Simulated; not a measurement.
**BaThO3 (Pm-3m): phonon inputs changed**

Aim: a phonon run on BaThO3 (Pm-3m) at the usual settings, then tests of other inputs against it.

Method: DFT PBEsol, scalar-relativistic, plane waves, PAW.

The database entry behind the starting cell is an old determination (1934), so it need not match the best structure at ambient conditions.

## Step 1: The starting structure

The structure is cubic, space group Pm-3m (No. 221). The conventional cell has a = 4.480 Å, b = 4.480 Å, c = 4.480 Å, α = 90.00°, β = 90.00°, γ = 90.00°. Nearest to Ba lie 12 O at 3.17 Å. Nearest to Th lie 6 O at 2.24 Å. O has 2 Th at 2.24 Å and 4 Ba at 3.17 Å nearest. Farther neighbours and most contacts between anions are not listed.

Structure file:

```cif
data_structure
_symmetry_space_group_name_H-M 'P 1'
_symmetry_Int_Tables_number 1
_cell_length_a 4.4800
_cell_length_b 4.4800
_cell_length_c 4.4800
_cell_angle_alpha 90.000
_cell_angle_beta 90.000
_cell_angle_gamma 90.000
_cell_volume 89.92
loop_
_atom_site_label
_atom_site_type_symbol
_atom_site_fract_x
_atom_site_fract_y
_atom_site_fract_z
_atom_site_occupancy
Ba1 Ba 0.00000 0.00000 0.00000 1
Th2 Th 0.50000 0.50000 0.50000 1
O3 O 0.50000 0.50000 0.00000 1
O4 O 0.00000 0.50000 0.50000 1
O5 O 0.50000 0.00000 0.50000 1
```

## Step 2: Linear response at the zone centre

The zone centre comes first: it holds the modes that light can see, as far as symmetry allows. The response to a homogeneous field gives the Born charges and the dielectric tensor.

Input file input.yaml:

```yaml
crystal:
  lattice:
    - [4.48, 0.0, 0.0]
    - [0.0, 4.48, 0.0]
    - [0.0, 0.0, 4.48]
  atoms:
    - { symbol: Ba, position: [0.0, 0.0, 0.0] }
    - { symbol: Th, position: [0.5, 0.5, 0.5] }
    - { symbol: O, position: [0.5, 0.5, 0.0] }
    - { symbol: O, position: [0.0, 0.5, 0.5] }
    - { symbol: O, position: [0.5, 0.0, 0.5] }
kpoints:
  mp_grid: { grid: [8, 8, 8] }
hamiltonian:
  xc: pbesol
scf:
  occupations: { method: fixed }
output:
  eigenvalues: true
phonons:
  method: dfpt
  dielectric: true
  rigid_motions: translations
```

The run is started by

```sh
dft run input.yaml --threads 8 --pin off --max-ram 16384MiB --backend cpu --events-out ev --progress --plain --runs-dir out
```

Numbers of over 12 decimals in the logs are rounded to 6 here.

What it wrote:

```text
Engine: dft, aarch64-unknown-linux-gnu
Pseudopotentials: kind: paw
Pseudopotential: Ba, paw, valence charge 10, recommended cutoff 420 eV (normal), Ba.paw
Pseudopotential: Th, paw, valence charge 12, recommended cutoff 420 eV (normal), Th.paw
Pseudopotential: O, paw, valence charge 6, recommended cutoff 420 eV (normal), O.paw
Functional definition: PBEsol
  exchange = pbesol_x
  correlation = pbesol_c
Crystal: 5 atoms, lattice volume = 89.915 Å³
Basis set: ecut = 420 eV, 1791 PW (Γ), exchange–correlation on 60×60×60 points (8 copies of the dense FFT grid, shifted against one another)
Bands: 25, of which v1, the nominal top of the filled ones, is band 20 counted from 1 (19 counted from 0)
Symmetry: 48 space group operations
k-points: 170 of 512 (irreducible under 2 space group operations, time reversal used)
Non-local potential: Ba, projectors of the file, l = 0: 3, l = 1: 2, l = 2: 2, l = 3: 2
Non-local potential: Th, projectors of the file, l = 0: 3, l = 1: 2, l = 2: 2, l = 3: 3
Non-local potential: O, projectors of the file, l = 0: 2, l = 1: 2, l = 2: 1
PAW form: soft (Blöchl's): semilocal exchange-correlation on the pseudo side does not see the compensation charge
PAW frozen core: Ba, regenerated for the run's functional, and the local potential with it (the file was generated under x = pbe(κ = 0.804, μ = 0.219515), c = pbe(β = 0.066725))
PAW frozen core: Th, regenerated for the run's functional, and the local potential with it (the file was generated under x = pbe(κ = 0.804, μ = 0.219515), c = pbe(β = 0.066725))
PAW frozen core: O, regenerated for the run's functional, and the local potential with it (the file was generated under x = pbe(κ = 0.804, μ = 0.219515), c = pbe(β = 0.066725))
PAW one-centre angular grid: Ba, 194 points (default); XC on 64 Gauss nodes
PAW one-centre angular grid: Th, 590 points (default); XC on 64 Gauss nodes
PAW one-centre angular grid: O, 110 points (default); XC on 64 Gauss nodes
Initial density: superposition of atomic densities (neutral atoms: chi_scale 0, normalization atom), corrected by the library's trained network
Initial wavefunctions: pseudopotential atomic-orbital guess
Functional: x = pbesol(κ = 0.804, μ = 0.123457), c = pbesol(β = 0.046)
SCF iter   1: F=—  HF=-20610.060591 eV  |F-HF|=—  |Δ(HF+E_count)|=         —  Δρ=1.58e-2  dr2=2.01e-1  ethr=1.77e-3  ⟨swp⟩=5.3  Hψ=19688  notcnv=0  defer=340
preconditioner: auto → Resta (q_TF=auto, 2.384 Å⁻¹)  ε∞=4.4  [insulator: Δε(μ)=2.664 eV  Ē_g=12.829 eV  n_scr=18 (ndim 8)  ℏωp=23.5 eV  f_vac=0.001  ε∞_Penn≈4.4]
SCF iter   2: F=—  HF=-20610.017653 eV  |F-HF|=—  |Δ(HF+E_count)|=   4.29e-2  Δρ=5.46e-3  dr2=1.85e-2  ethr=5.04e-4  ⟨swp⟩=2.6  Hψ=8582  notcnv=0  defer=457
SCF iter   3: F=—  HF=-20610.013553 eV  |F-HF|=—  |Δ(HF+E_count)|=   4.10e-3  Δρ=1.11e-3  dr2=1.10e-3  ethr=4.63e-5  ⟨swp⟩=2.5  Hψ=6373  notcnv=0  defer=495
SCF iter   4: F=—  HF=-20610.013445 eV  |F-HF|=—  |Δ(HF+E_count)|=   1.09e-4  Δρ=1.78e-4  dr2=1.38e-5  ethr=2.74e-6  ⟨swp⟩=3.0  Hψ=7939  notcnv=0  defer=495
SCF iter   5: F=—  HF=-20610.013448 eV  |F-HF|=—  |Δ(HF+E_count)|=   3.81e-6  Δρ=5.45e-5  dr2=3.56e-6  ethr=3.46e-8  ⟨swp⟩=2.0  Hψ=7534  notcnv=0  defer=484
SCF iter   6: F=—  HF=-20610.013446 eV  |F-HF|=—  |Δ(HF+E_count)|=   1.86e-6  Δρ=1.28e-5  dr2=2.28e-7  ethr=8.90e-9  ⟨swp⟩=2.0  Hψ=5644  notcnv=0  defer=299
SCF iter   7: F=—  HF=-20610.013446 eV  |F-HF|=—  |Δ(HF+E_count)|=   1.39e-9  Δρ=1.71e-6  dr2=5.20e-9  ethr=5.71e-10  ⟨swp⟩=2.5  Hψ=7429  notcnv=0  defer=299
SCF iter   8: F=-20610.013446 eV  HF=-20610.013446 eV  |F-HF|=1.46e-11  |Δ(HF+E_count)|=  5.46e-11  Δρ=3.05e-7  dr2=7.41e-11  ethr=1.00e-12  ⟨swp⟩=14.5  Hψ=36981  notcnv=0
SCF 1 converged in 8 iterations: F = -20610.013446 eV  dr2 = 7.41e-11
  greatest PAW one-centre occupation: 0.981 electrons in one spin orbital (limit 2), on the Th atom at site 1 (counted from 0), in its partial waves of l = 0
DFPT response loops at Γ: preconditioner auto → none (the input reference at scf.mixing.eps_inf says where Resta's filter doesn't serve); β = 0.50; Broyden in place of MSR1
── the response to a field inside a basis, on 8×8×8 k-points: an SCF that follows is theirs, and a resumed run solves both again ──
Bands: 21, of which v1, the nominal top of the filled ones, is band 20 counted from 1 (19 counted from 0)
k-points: 20 of 512
Initial density: handed on by an earlier stage of this run
Initial wavefunctions: pseudopotential atomic-orbital guess (no wavefunctions were taken with the density)
Eigensolver: Dense (20 Hₖ)
SCF iter   1: F=—  HF=-20610.009616 eV  |F-HF|=—  |Δ(HF+E_count)|=         —  Δρ=3.71e-4  dr2=2.42e-5  ethr=1.00e-1
preconditioner: auto → Resta (q_TF=auto, 2.384 Å⁻¹)  ε∞=4.5  [insulator: Δε(μ)=3.173 eV  Ē_g=12.472 eV  n_scr=18 (ndim 8)  ℏωp=23.5 eV  f_vac=0.001  ε∞_Penn≈4.5]
SCF iter   2: F=—  HF=-20610.009616 eV  |F-HF|=—  |Δ(HF+E_count)|=   1.83e-7  Δρ=1.63e-4  dr2=1.04e-5  ethr=6.06e-8
SCF iter   3: F=—  HF=-20610.009616 eV  |F-HF|=—  |Δ(HF+E_count)|=   2.07e-7  Δρ=8.42e-5  dr2=1.12e-6  ethr=2.59e-8
SCF iter   4: F=-20610.009617 eV  HF=-20610.009617 eV  |F-HF|=7.13e-10  |Δ(HF+E_count)|=   2.91e-7  Δρ=3.60e-6  dr2=1.32e-8  ethr=2.79e-9
SCF 1 converged in 4 iterations: F = -20610.009617 eV  dr2 = 1.32e-8
DFPT response loops at Γ: mixed as the last ones told, above
SCF converged after 8 iterations
Free energy (F): -20610.013446 eV
Harris-Foulkes:  -20610.013446 eV  (|F-HF|=1.46e-11)
Internal energy: -20610.013446 eV  (E = F + TS)
E sigma→0 (E₀):  -20610.013446 eV
Fermi energy:    10.170505 eV
--- Per-component energies (eV) ---
  E_band       = -20.509674
  E_kinetic    = 928.731672
  E_local      = -1749.452802  (includes V_loc(G=0)·N_el)
  E_nonlocal   = 364.812593
  E_hartree    = 613.511986
  E_xc         = -776.307574
  E_vxc        = -599.978624  (∫ρ·V_xc dr)
  E_paw        = -17471.502470  (= ΣΔE_a)
  E_vpaw       = -191.653982  (= ΣTr[D̂ρ^β])
  E_aug_tail   = 0.007285  (compensation charges beyond the density's cutoff)
  E_ewald      = -2520.208761
  E_core_change = 0.394625  (= ΣΔE_core)
  E_smearing   = -0.000000  (= −TS)
  E_closure    = -0.000000  (closes the sum)
  Σ components = -20610.013446   (vs F -20610.013446, Δ=0.00e0)
--- Band table (eV; the first three rows and the last of 170) ---
  k-point 0: bands = [... 16 lower, 8.0248, 10.1705, 10.1705, 10.1705, 13.0752, 13.0752, 13.2114, 13.5609, ... 1 higher]
  k-point 1: bands = [... 16 lower, 7.9830, 9.7310, 10.1313, 10.1313, 13.2685, 13.2764, 13.5371, 13.6314, ... 1 higher]
  k-point 2: bands = [... 16 lower, 7.8720, 8.7135, 10.0483, 10.0483, 13.7414, 13.7731, 13.8364, 14.4184, ... 1 higher]
  k-point 169: bands = [... 16 lower, 7.1840, 8.9978, 8.9978, 8.9978, 13.9485, 13.9485, 13.9485, 14.9910, ... 1 higher]
--- Phonons (Γ-DFPT): 4 representative perturbations + reference, on 170 of 512 k-points (Σ response iterations 12) ---
  k mesh reduced under 2 symmetry operations, with k and −k counted as one. Each operation leaves every solved perturbation unchanged. A smaller set is not considered because the run solves the response to a homogeneous field
  ASR residual: 3.210e-4 → 0.000e0 eV/Å²; symmetrization residual: 1.165e-5 eV/Å²
  ASR residual per site (eV/Å²): 8.73e-5 2.36e-4 3.21e-4 3.21e-4 3.21e-4
  Γ frequencies (cm⁻¹): -132.75 -132.75 -132.75 -117.83 -117.83 -117.83 0.00 0.00 0.00 119.38 119.38 119.38 536.63 536.63 536.63
  ε∞ (high-frequency dielectric tensor):
        4.403460     0.000000    -0.000000
        0.000000     4.403460     0.000000
       -0.000000     0.000000     4.403460
  softest optical mode at Γ: -132.75 cm⁻¹; the repairs (sum rule, projections) moved no ω² at Γ by more than (2.90 cm⁻¹)²
  Born effective charges Z* (e; rows j = field, columns β = displacement):
    site 0:
         2.77320   -0.00000    0.00000
        -0.00000    2.77320    0.00000
         0.00000    0.00000    2.77320
    site 1:
         5.02637    0.00000    0.00000
        -0.00000    5.02637    0.00000
         0.00000    0.00000    5.02637
    site 2:
        -1.58872    0.00000    0.00000
         0.00000   -1.58872    0.00000
         0.00000    0.00000   -4.62213
    site 3:
        -4.62213    0.00000    0.00000
         0.00000   -1.58872    0.00000
         0.00000    0.00000   -1.58872
    site 4:
        -1.58872   -0.00000   -0.00000
        -0.00000   -4.62213    0.00000
         0.00000    0.00000   -1.58872
  Z* charge neutrality: 2.856e-3 e pre-enforcement
  solved inside a basis spanned on kpoints, on 8×8×8 k-points, its susceptibility summed on 12×12×12: ε∞ is read to err by 1.3e-2, Z* by 1.8e-2 e (field_mesh: kpoints solves on kpoints); Z* is corrected for what the basis lacks
  optical modes at Γ without the LO–TO term, one row a degenerate level:
      ω (cm⁻¹)  modes    IR ((D/Å)²/amu)
       -132.75      3            29.8074
       -117.83      3             0.0000
        119.38      3             2.1180
        536.63      3            93.7465
  optical modes at Γ + LO–TO along q̂ = [1.0000, 0.0000, 0.0000]:
      ω (cm⁻¹)  modes    IR ((D/Å)²/amu)
       -132.75      2            19.8716
       -117.83      3             0.0000
         85.46      1             1.1111
        119.38      2             1.4120
        156.65      1             2.7120
        536.63      2            62.4977
        691.67      1            38.0675
  optical modes at Γ + LO–TO along q̂ = [0.0000, 1.0000, 0.0000]:
      ω (cm⁻¹)  modes    IR ((D/Å)²/amu)
       -132.75      2            19.8716
       -117.83      3             0.0000
         85.46      1             1.1111
        119.38      2             1.4120
        156.65      1             2.7120
        536.63      2            62.4977
        691.67      1            38.0675
  optical modes at Γ + LO–TO along q̂ = [0.0000, 0.0000, 1.0000]:
      ω (cm⁻¹)  modes    IR ((D/Å)²/amu)
       -132.75      2            19.8716
       -117.83      3             0.0000
         85.46      1             1.1111
        119.38      2             1.4120
        156.65      1             2.7120
        536.63      2            62.4977
        691.67      1            38.0675
```

The job ended after 52 s (8 threads of Arm Neoverse V1, shared host; peak memory 1.9 GiB; 6.1 min of CPU time).

Numbers from this step:

```yaml
gap_on_the_k_mesh: 2.905 eV
volume_per_atom: 17.98 Å³
sum_rule_residual_before_enforcement: 3.21e-4 eV/Å²
miss_of_the_charge_sum_rule: 0.002856 e
estimated_error_of_the_dielectric_tensor: 0.01306
estimated_error_of_the_born_charges: 0.01765 e
point_group: m-3m
highest_optical_mode_at_the_zone_centre_no_lo_to_term: 536.6 cm⁻¹
lowest_optical_zone_centre_mode: -132.8 cm⁻¹
mean_high_frequency_dielectric_constant: 4.404
largest_born_charge_third_of_the_trace: 5.026 e
top_of_the_zone_centre_spectrum_with_the_field: 691.7 cm⁻¹
```

Without the LO-TO term. Patterns of degenerate modes are one choice out of their space. The modes at Γ (shares of kinetic energy by element, %) (negative means imaginary):

| mode | frequency (cm⁻¹) | symmetry | Ba % | Th % | O % |
| --- | --- | --- | --- | --- | --- |
| 1 | -132.8 | T1u | 26 | 0 | 74 |
| 2 | -132.8 | T1u | 26 | 0 | 74 |
| 3 | -132.8 | T1u | 26 | 0 | 74 |
| 4 | -117.8 | T2u | 0 | 0 | 100 |
| 5 | -117.8 | T2u | 0 | 0 | 100 |
| 6 | -117.8 | T2u | 0 | 0 | 100 |
| 7 | 0.0 | acoustic | 33 | 56 | 11 |
| 8 | 0.0 | acoustic | 33 | 56 | 12 |
| 9 | 0.0 | acoustic | 33 | 56 | 11 |
| 10 | 119.4 | T1u | 41 | 39 | 19 |
| 11 | 119.4 | T1u | 41 | 39 | 19 |
| 12 | 119.4 | T1u | 41 | 39 | 19 |
| 13 | 536.6 | T1u | 0 | 5 | 95 |
| 14 | 536.6 | T1u | 0 | 5 | 95 |
| 15 | 536.6 | T1u | 0 | 5 | 95 |

Displacements in mode 3 (-132.8 cm⁻¹), the largest set to 1:
```
Ba1  0.00  0.12 -0.29
Th2  0.00 -0.01  0.02
O3   0.00 -0.44  0.10
O4   0.00 -0.44  1.00
O5   0.00 -0.05  1.00
```

Displacements in mode 10 (119.4 cm⁻¹), the largest set to 1:
```
Ba1  0.00  0.04  0.72
Th2  0.00 -0.03 -0.54
O3   0.00  0.05 -0.34
O4   0.00  0.05  1.00
O5   0.00 -0.02  1.00
```

Before it was imposed, the acoustic sum rule was missed by 3.2e-4 eV/Å² and the charge sum rule by 0.0029 e. Small misses are needed for a sound result but don't prove that mesh and cutoff are converged. The lowest optical mode is imaginary, 132.8i cm⁻¹, so the energy falls along it.

## Step 3: Response at finite wavevector

Stability and thermal properties need the whole zone. Linear response on a 4×4×4 q mesh gives force constants as far as a supercell of that size would, and the tensors from the zone-centre run are typed in so that the long-range dipole term is interpolated apart.

input.yaml, the sections that differ from step 2:

```yaml
phonons:
  method: dfpt
  qmesh: [4, 4, 4]
  temperatures: { t_max: 400, t_step: 50 }
  qpath:
    path:
      - [[0.0, 0.0, 0.0], [0.0, 0.5, 0.0], [0.5, 0.5, 0.0], [0.0, 0.0, 0.0], [0.5, 0.5, 0.5], [0.0, 0.5, 0.0]]
      - [[0.5, 0.5, 0.5], [0.5, 0.5, 0.0]]
    npoints: 10
  non_analytic_term:
    high_frequency_dielectric_tensor: [[4.4035, 0.0, 0.0], [0.0, 4.4035, 0.0], [0.0, 0.0, 4.4035]]
    born_effective_charges:
      - { species: Ba, tensor: [[2.7732, 0.0, 0.0], [0.0, 2.7732, 0.0], [0.0, 0.0, 2.7732]] }
      - { species: Th, tensor: [[5.0264, 0.0, 0.0], [0.0, 5.0264, 0.0], [0.0, 0.0, 5.0264]] }
      - { species: O, tensor: [[-1.5887, 0.0, 0.0], [0.0, -1.5887, 0.0], [0.0, 0.0, -4.6221]] }
      - { species: O, tensor: [[-4.6221, 0.0, 0.0], [0.0, -1.5887, 0.0], [0.0, 0.0, -1.5887]] }
      - { species: O, tensor: [[-1.5887, 0.0, 0.0], [0.0, -4.6221, 0.0], [0.0, 0.0, -1.5887]] }
    source: "zone-centre run at this cell"
# crystal, kpoints, hamiltonian, scf, output: as in step 2
```

What it wrote:

```text
[...]
Crystal: 5 atoms, lattice volume = 89.915 Å³
Basis set: ecut = 420 eV, 1791 PW (Γ), exchange–correlation on 60×60×60 points (8 copies of the dense FFT grid, shifted against one another)
Bands: 25, of which v1, the nominal top of the filled ones, is band 20 counted from 1 (19 counted from 0)
Symmetry: 48 space group operations
k-points: 35 of 512
[...]
SCF iter   1: F=—  HF=-20610.060581 eV  |F-HF|=—  |Δ(HF+E_count)|=         —  Δρ=1.58e-2  dr2=2.01e-1  ethr=1.77e-3  ⟨swp⟩=5.3  Hψ=3984  notcnv=0  defer=69
[...]
SCF iter   9: F=-20610.013446 eV  HF=-20610.013446 eV  |F-HF|=1.09e-11  |Δ(HF+E_count)|=  1.46e-11  Δρ=4.52e-8  dr2=1.77e-12  ethr=1.00e-12  ⟨swp⟩=14.5  Hψ=6493  notcnv=0
SCF 1 converged in 9 iterations: F = -20610.013446 eV  dr2 = 1.77e-12
[...]
NSCF: frozen V_eff on 35 k-points
[...]
DFPT response loops at q = (0, 0, 0) (fractional): preconditioner auto → none (the input reference at scf.mixing.eps_inf says where Resta's filter doesn't serve); β = 0.50; Broyden in place of MSR1
[...]
SCF converged after 9 iterations
Free energy (F): -20610.013446 eV
[...]
Internal energy: -20610.013446 eV  (E = F + TS)
E sigma→0 (E₀):  -20610.013446 eV
Fermi energy:    10.170502 eV
[...]
--- Band table (eV; the first three rows and the last of 35) ---
  k-point 0: bands = [... 16 lower, 8.0248, 10.1705, 10.1705, 10.1705, 13.0752, 13.0752, 13.2114, 13.5609, ... 1 higher]
  k-point 1: bands = [... 16 lower, 7.9830, 9.7310, 10.1313, 10.1313, 13.2685, 13.2764, 13.5371, 13.6314, ... 1 higher]
  k-point 2: bands = [... 16 lower, 7.8720, 8.7135, 10.0483, 10.0483, 13.7414, 13.7731, 13.8364, 14.4184, ... 1 higher]
  k-point 34: bands = [... 16 lower, 7.1840, 8.9978, 8.9978, 8.9978, 13.9485, 13.9485, 13.9485, 14.9910, ... 1 higher]
--- Phonons (Γ-DFPT): 4 representative perturbations + reference (Σ response iterations 12) ---
  ASR residual: 3.230e-5 → 0.000e0 eV/Å²; symmetrization residual: 2.222e-6 eV/Å²
  ASR residual per site (eV/Å²): 1.57e-5 1.17e-5 3.23e-5 3.23e-5 3.23e-5
[...]
--- Phonons (arbitrary-q DFPT): 10 irreducible q on the 4×4×4 mesh ---
  q = [0.0000, 0.0000, 0.0000] (star 1, of the zone-centre solve; hermiticity 2.66e-7, symmetrization 1.10e-13): -132.75 -132.75 -132.75 -117.83 -117.83 -117.83 -0.00 -0.00 0.00 119.38 119.38 119.38 536.63 536.63 536.63
  q = [0.0000, 0.0000, 0.2500] (star 6, 9 solved perturbations in 1560 linear systems a pass and spin channel, the states on 200 of 512 k-point pairs; hermiticity 1.25e-7, symmetrization 6.62e-14): -116.14 -116.14 -93.12 -93.12 -92.75 46.03 46.03 79.68 106.25 114.06 114.06 209.43 537.08 537.08 706.53
[...]
q = [0.0000, 0.2500, -0.5000] (star 12, 15 solved perturbations on 200 of 512 k-point pairs; hermiticity 1.13e-7, symmetrization 4.65e-11): -171.01 -111.61 -95.75 -57.05 -32.76 83.23 89.30 99.42 102.43 168.60 194.24 262.12 536.30 537.74 754.22
[...]
sum rule: each row above includes the acoustic sum rule's correction from the zone centre's row sums; it moved no ω² by more than (0.74 cm⁻¹)²
  mesh force constants: q→R imaginary residual 1.12e-18; ASR residual 3.230e-5 → 0.000e0 eV/Å²; symmetrization residual 3.197e-14 eV/Å²
  interpolated dispersion: 63 rows × 15 modes
  density of states and harmonic sums: on the 16×16×16 q-mesh, interpolated from the force constants of a 4×4×4 supercell (with the dipole–dipole term of supplied tensors)
  largest difference from the sums on the solved wave vectors: F 8.19e-3 eV, S 2.97e-5 and C_V 8.69e-6 eV/K
  zero-point energy: 0.176013 eV/cell   skipped modes (ω ≤ 0): 826, of them read as no rigid motion or as one in doubt: 823 (4.974e0 modes/cell left out, lowest -208.30 cm⁻¹)   left out of the sums: 3.32e-1 of the cell's modes: C_V's classical limit lies that fraction below 3 k_B per atom; for a crystal, a wire or a layer, F and S can be off by more, and a phonons.interpolated_qmesh denser along its periods is the remedy for the sampling
```

Elapsed: 8.9 min, on 8 threads; peak memory 3 GiB; 68 min of CPU time.

Numbers from this step:

```yaml
sum_rule_residual_before_enforcement: 3.23e-5 eV/Å²
lowest_frequency_on_the_path: -208.3 cm⁻¹
highest_frequency_on_the_path_or_at_a_solved_wavevector: 813.2 cm⁻¹
lowest_mode_on_the_q_mesh_acoustic_modes_at_gamma_apart: -208.3 cm⁻¹
```

Frequencies (cm⁻¹) solved at each irreducible wavevector; negative means imaginary. Frequencies by wavevector, by row:

| q in reciprocal lattice units | star | mode 1 | mode 2 | mode 3 | mode 4 | mode 13 | mode 14 | mode 15 |
| --- | --- | --- | --- | --- | --- | --- | --- | --- |
| 0 0 0 | 1 | -132.8 | -132.8 | -132.8 | -117.8 | 536.6 | 536.6 | 536.6 |
| 0 0 0.25 | 6 | -116.1 | -116.1 | -93.1 | -93.1 | 537.1 | 537.1 | 706.5 |
| 0 0 -0.5 | 3 | -93.1 | -93.1 | -81.1 | -81.1 | 537.5 | 537.5 | 720.5 |
| 0 0.25 0.25 | 12 | -160.7 | -122.7 | -93.1 | -68.5 | 537 | 537.4 | 736.3 |
| 0 0.25 -0.5 | 12 | -171 | -111.6 | -95.8 | -57 | 536.3 | 537.7 | 754.2 |
| 0 -0.5 -0.5 | 3 | -198.2 | -124.4 | -124.4 | 35 | 534.3 | 538 | 778.1 |
| 0.25 0.25 0.25 | 8 | -166.3 | -154.3 | -154.3 | -57.2 | 535.7 | 535.7 | 761.4 |
| 0.25 0.25 -0.5 | 12 | -178.7 | -167.1 | -154.6 | -60 | 534.5 | 534.5 | 778.8 |
| 0.25 -0.5 -0.5 | 6 | -203.3 | -176.4 | -176.4 | -56.9 | 531.4 | 533 | 797.6 |
| -0.5 -0.5 -0.5 | 1 | -208.3 | -208.3 | -208.3 | -57.3 | 528.5 | 528.5 | 813.2 |

Symmetry leaves 10 wavevectors to solve. The lowest mode among them, the acoustic zeros apart, lies at q = (-0.5, -0.5, -0.5) and is imaginary, 208.3i cm⁻¹, so the energy falls along it.

(Continued in part 2 of 2.)

[Logs are printed without paths, hosts, clocks, repeated set-up lines and the standing remarks that a program may print on its own settings, such as how far it seeks lower states.]

[Hosts, paths, dates, database ids (printed as entryN), source tags and the programs' standing remarks are cut or masked in the printed files.]
